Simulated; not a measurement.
## Phonon transport in TePb (Fm-3m)

How well does the lattice of TePb conduct heat?

Measurements to reproduce:
- thermal conductivity 2.4 W/m/K near room temperature (given in “Ultralow thermal conductivity from transverse acoustic phonon suppression in distorted crystalline \alpha-MgAgSb”, 2020, arxiv:2001.07070)
- thermal conductivity 2.4 W/m/K near room temperature (given in “Ultralow thermal conductivity from transverse acoustic phonon suppression in distorted crystalline α-MgAgSb”, 2020, pmc:7029039)

Method: DFT r2SCAN, scalar-relativistic, plane waves, PAW; PAW set soft_1.

This is a report of a sequence of runs, with most program output left out.

## 1. Starting point

The structure is cubic, space group Fm-3m (No. 225). The conventional cell has a = 6.462 Å, b = 6.462 Å, c = 6.462 Å, α = 90.00°, β = 90.00°, γ = 90.00°. Nearest to Te lie 6 Pb at 3.23 Å. Nearest to Pb lie 6 Te at 3.23 Å. Farther neighbours and most contacts between anions are not listed.

Coordinates:

```cif
data_structure
_symmetry_space_group_name_H-M 'P 1'
_symmetry_Int_Tables_number 1
_cell_length_a 4.5693
_cell_length_b 4.5693
_cell_length_c 4.5693
_cell_angle_alpha 60.000
_cell_angle_beta 60.000
_cell_angle_gamma 60.000
_cell_volume 67.46
loop_
_atom_site_label
_atom_site_type_symbol
_atom_site_fract_x
_atom_site_fract_y
_atom_site_fract_z
_atom_site_occupancy
Te1 Te 0.50000 0.50000 0.50000 1
Pb2 Pb 0.00000 0.00000 0.00000 1
```

## 2. A first coarse run

Before spending time, one coarse run tells the gap and the pressure of the starting cell.

input.yaml

```yaml
crystal:
  lattice:
    - [0.0, 3.231, 3.231]
    - [3.231, 0.0, 3.231]
    - [3.231, 3.231, 0.0]
  atoms:
    - { symbol: Te, position: [0.5, 0.5, 0.5] }
    - { symbol: Pb, position: [0.0, 0.0, 0.0] }
kpoints:
  mp_grid: { grid: [6, 6, 6] }
hamiltonian:
  xc: r2scan
  pseudopotentials: { kind: paw, paw: { folder: soft_1 } }
scf:
  occupations: { method: gaussian, width: 0.1 }
  lower_state_search: "off"
output:
  forces: true
  stress: true
  eigenvalues: true
```

Run with:

```console
> dft run input.yaml --threads 18 --pin off --max-ram 92160MiB --backend cuda --events-out ev --progress --plain --runs-dir out --max-vram 78GiB
```

Wall time 1.2 s (1 × NVIDIA GB200 with 18 threads of Arm Neoverse V2, shared host); peak memory 1.1 GiB; 2.1 s of CPU time.

This step gave:

```
pressure          : 1.571 GPa
gap on the k-mesh : 1.024 eV
volume per atom   : 33.73 Å³/atom
```

The start is under 1.6 GPa at this level and looks like an insulator or semiconductor on this mesh.

## 3. Finding the static equilibrium

Phonons are second derivatives about a minimum, so cell and atoms are relaxed first, inside the symmetry of the start.

input.yaml, the sections that differ from step 2:

```yaml
kpoints:
  mp_grid: { grid: [8, 8, 8] }
scf:
  occupations: { method: gaussian, width: 0.02 }
  lower_state_search: "off"
relax:
  adjacent_minimum: "off"
  f_tol: 0.005
  max_steps: 80
  cell: { stress_tol: 0.05 }
# crystal, hamiltonian, output: as in step 2
```

Wall time 7.4 s (1 × NVIDIA GB200 with 18 threads); peak memory 1.1 GiB.

Relaxation path:

| step | energy less that of the first step (eV) | largest force component (eV/Å) | pressure (GPa) | volume (Å³) |
| --- | --- | --- | --- | --- |
| 1 | 0.0000 | 0.0000 | 1.55 | 67.46 |
| 2 | -0.0094 | 0.0000 | -0.49 | 70.64 |
| 3 | -0.0108 | 0.0000 | -0.03 | 69.85 |
| 4* | -0.0110 | 0.0000 | -0.03 | 69.85 |

Relaxation steps marked * repeat the geometry before them on a plane-wave basis chosen anew for their cell, so energy and pressure can jump there.

Forces are held to the 48 operations that the run works with; a distortion that breaks them can't arise in this run.

| conventional cell, symmetrised | before | after | change |
| --- | --- | --- | --- |
| a (Å) | 6.462 | 6.537 | +1.2 % |
| b (Å) | 6.462 | 6.537 | +1.2 % |
| c (Å) | 6.462 | 6.537 | +1.2 % |
| volume (Å³/atom) | 33.73 | 34.92 | +3.5 % |

Final coordinates:

```
Te Pb
1.0
     0.00000    3.26867    3.26867
     3.26867    0.00000    3.26867
     3.26867    3.26867    0.00000
Te Pb
1 1
Cartesian
  3.2687 3.2687 3.2687
  0.0000 0.0000 0.0000
```

This step gave:

```yaml
pressure: -0.02695 GPa
gap_on_the_k_mesh: 1.099 eV
volume_per_atom: 34.92 Å³/atom
```

The relaxation ends with a pressure of -0.03 GPa.

## 4. Tight relaxation

The thresholds are tightened for a last relaxation ahead of the phonons, and where mesh or smearing change with them the cell follows.

input.yaml, the sections that differ from step 3:

```yaml
crystal:
  lattice:
    - [0.0, 3.2686741509, 3.2686741509]
    - [3.2686741509, 0.0, 3.2686741509]
    - [3.2686741509, 3.2686741509, 0.0]
  atoms:
    - { symbol: Te, position: [0.5, 0.5, 0.5] }
    - { symbol: Pb, position: [0.0, 0.0, 0.0] }
kpoints:
  mp_grid: { grid: [9, 9, 9] }
scf:
  occupations: { method: fixed }
  lower_state_search: "off"
relax:
  adjacent_minimum: "off"
  f_tol: 0.001
  max_steps: 60
  cell: { stress_tol: 0.01 }
# hamiltonian, output: as in step 3
```

It took 4.2 s on 1 × NVIDIA GB200 with 18 threads; peak memory 1.1 GiB; 7.9 s of CPU time.

Little changed from the start: no atom moved by 0.005 Å and no cell edge by 0.1 %.

Numbers from this step:

```yaml
pressure: 0.009590 GPa
gap_on_the_k_mesh: 1.239 eV
volume_per_atom: 34.89 Å³/atom
```

The residual pressure is 0.0096 GPa, small enough for phonons.

## 5. A faulty attempt

This input was changed on purpose, to see how the program answers.

input.yaml

```yaml
crystal:
  lattice:
    - [0.0, 3.267539931, 3.267539931]
    - [3.267539931, 0.0, 3.267539931]
    - [3.267539931, 3.267539931, 0.0]
  atoms:
    - { symbol: Te, position: [0.5, 0.5, 0.5] }
    - { symbol: Pb, position: [0.0, 0.0, 0.0] }
kpoints:
  mp_grid: { grid: [8, 8, 8] }
hamiltonian:
  xc: r2scan
  pseudopotentials: { kind: paw, paw: { folder: soft_1 } }
scf:
  occupations: { method: fixed }
  lower_state_search: "off"
  max_iter: 80
output:
  eigenvalues: true
phonons:
  supercell: [2, 2, 2]
  dielectric: false
  third_order: { supercell: [2, 2, 2], pair_cutoff: 3.418 }
  lattice_thermal_conductivity:
    qmesh: [9, 10, 11]
    temperatures: [300]
    isotope_mass_variance:
      - { species: Pb, variance: 1.944e-05 }
      - { species: Te, variance: 0.0002839 }
```

Wall time 0.15 s (18 threads); peak memory 0.07 GiB.

The input was rejected at the start.

The program's message: “Error: invalid value for `phonons.lattice_thermal_conductivity.qmesh`: [9, 10, 11] is not mapped onto itself by every operation of the crystal's point group, which phonons.lattice_thermal_conductivity …”

The fault put into the input: a q mesh that breaks the point group.

## 6. Third-order constants and the Boltzmann equation

Pairs of atoms inside the cutoff are displaced in a supercell, the forces give the cubic constants, and these give the three-phonon rates of the Boltzmann equation.

input.yaml, the sections that differ from step 5:

```yaml
kpoints:
  mp_grid: { grid: [6, 6, 6] }
scf:
  occupations: { method: fixed }
  lower_state_search: "off"
phonons:
  method: fd
  dielectric: true
  qmesh: [6, 6, 6]
  temperatures: { t_max: 1000, t_step: 50 }
  qpath:
    path:
      - [[0.0, 0.0, 0.0], [0.5, 0.0, 0.5], [0.5, 0.25, 0.75], [0.375, 0.375, 0.75], [0.0, 0.0, 0.0], [0.5, 0.5, 0.5], [0.625, 0.25, 0.625], [0.5, 0.25, 0.75], [0.5, 0.5, 0.5], [0.375, 0.375, 0.75]]
      - [[0.625, 0.25, 0.625], [0.5, 0.0, 0.5]]
    npoints: 10
  third_order: { supercell: [3, 3, 3], pair_cutoff: 4.771 }
  lattice_thermal_conductivity:
    qmesh: [17, 17, 17]
    temperatures: [100.0, 150.0, 200.0, 300.0, 400.0, 500.0, 600.0, 800.0]
    isotope_mass_variance:
      - { species: Pb, variance: 1.944e-05 }
      - { species: Te, variance: 0.0002839 }
# crystal, hamiltonian, output: as in step 5
```

Wall time 6.6 min (1 × NVIDIA GB200 with 18 threads); peak memory 3.1 GiB.

## 7. Summary of results

| Item | Value |
| --- | --- |
| conductivity | not obtained on sound settings |

In words: No conductivity was obtained: the force constants were solved, but the program refused the transport step, in the last run because 1 wavevector of its mesh carries an imaginary mode, down to 9i cm⁻¹. The PAW files were made for PBE and are used here under another functional, for which the program regenerates the frozen cores.

[Logs are printed without paths, hosts, clocks, repeated set-up lines and the standing remarks that a program may print on its own settings, such as how far it seeks lower states.]

[Hosts, paths, dates, database ids (printed as entryN), source tags and the programs' standing remarks are cut or masked in the printed files.]

[A step with changed settings may run another functional than the one named; its input shows which.]

[Pressures of single members of a volume series are the stress at the run's cutoff; with an incomplete basis they can lie off −dE/dV of the same runs, and they are not shown converged.]
